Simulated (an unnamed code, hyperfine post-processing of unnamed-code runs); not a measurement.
# Reading the 7Li spectrum of LiMnP2O7

Calculated values: DFT, PBEsol+U, plane-wave PAW, default files (PAW set soft_2), collinear spin, scalar-relativistic (unnamed code), contact and point-dipole shifts scaled to 298 K with Θ = 0 K (a pure Curie law); spin-only moments, above the ordering temperature.

```cif
data_structure
_symmetry_space_group_name_H-M 'P 1'
_symmetry_Int_Tables_number 1
_cell_length_a 6.2096
_cell_length_b 6.2479
_cell_length_c 7.2723
_cell_angle_alpha 82.165
_cell_angle_beta 69.251
_cell_angle_gamma 81.919
_cell_volume 260.08
loop_
_atom_site_label
_atom_site_type_symbol
_atom_site_fract_x
_atom_site_fract_y
_atom_site_fract_z
_atom_site_occupancy
Mn1 Mn 0.10209 0.64786 0.75156 1
Mn2 Mn 0.89791 0.35214 0.24844 1
P3 P 0.34664 0.38750 0.36060 1
P4 P 0.21605 0.13915 0.76189 1
P5 P 0.65336 0.61250 0.63940 1
P6 P 0.78395 0.86085 0.23811 1
O7 O 0.64108 0.79966 0.46682 1
O8 O 0.78593 0.69921 0.75367 1
O9 O 0.94431 0.65714 0.15642 1
O10 O 0.40052 0.60680 0.77638 1
O11 O 0.23371 0.59692 0.45062 1
O12 O 0.76629 0.40308 0.54938 1
O13 O 0.59948 0.39320 0.22362 1
O14 O 0.05569 0.34286 0.84358 1
O15 O 0.21407 0.30079 0.24633 1
O16 O 0.35892 0.20034 0.53318 1
O17 O 0.38709 0.05893 0.86415 1
O18 O 0.94088 0.03460 0.23639 1
O19 O 0.61291 0.94107 0.13585 1
O20 O 0.05912 0.96540 0.76361 1
Li21 Li 0.29738 0.99817 0.15163 1
Li22 Li 0.70262 0.00183 0.84837 1
```

7Li MAS at 9.4 T (155.6 MHz), 30 kHz, 298 K; contact and dipolar shift alone, no orbital or quadrupolar part; lines under 1.5 % of the strongest are left out. Lines of the NMR spectrum (strongest = 100):

| position (ppm) | intensity |
| --- | --- |
| -523.1 | 3.8 |
| -330.3 | 21 |
| -137.4 | 88 |
| 55.5 | 100 |
| 248.3 | 51 |
| 441.2 | 13 |
| 634.0 | 54 |
| 826.9 | 33 |
| 1019.8 | 21 |
| 1212.6 | 7.2 |
| 1405.5 | 2.2 |

Q: Find the isotropic shifts among the lines and assign them to the Li sites.

Sidebands are spaced by 193 ppm (the spinning rate over the resonance of 155.6 MHz). An isotropic line need not be the tallest: it is the area-weighted centre of its own family of sidebands, and the one that stays put when the rate is changed. Isotropic shifts: 248 ppm for atom 21 and the 1 atom equivalent to it (1 Mn through links of 97 to 99° (2)), reduced anisotropy 936 ppm.

Run time: 51 s on 4 threads of Intel Xeon Platinum 8488C (Sapphire Rapids), shared host (unnamed code, SCF and fields at the nuclei, PBEsol+U, spin-polarised, LiMnP2O7, 22 atoms, k-mesh 4×4×4, cutoff 420 eV).

[Logs are printed without paths, hosts, clocks, repeated set-up lines and the standing remarks that a program may print on its own settings, such as how far it seeks lower states.]

[Hosts, paths, dates, database ids (printed as entryN), source tags and the programs' standing remarks are cut or masked in the printed files.]
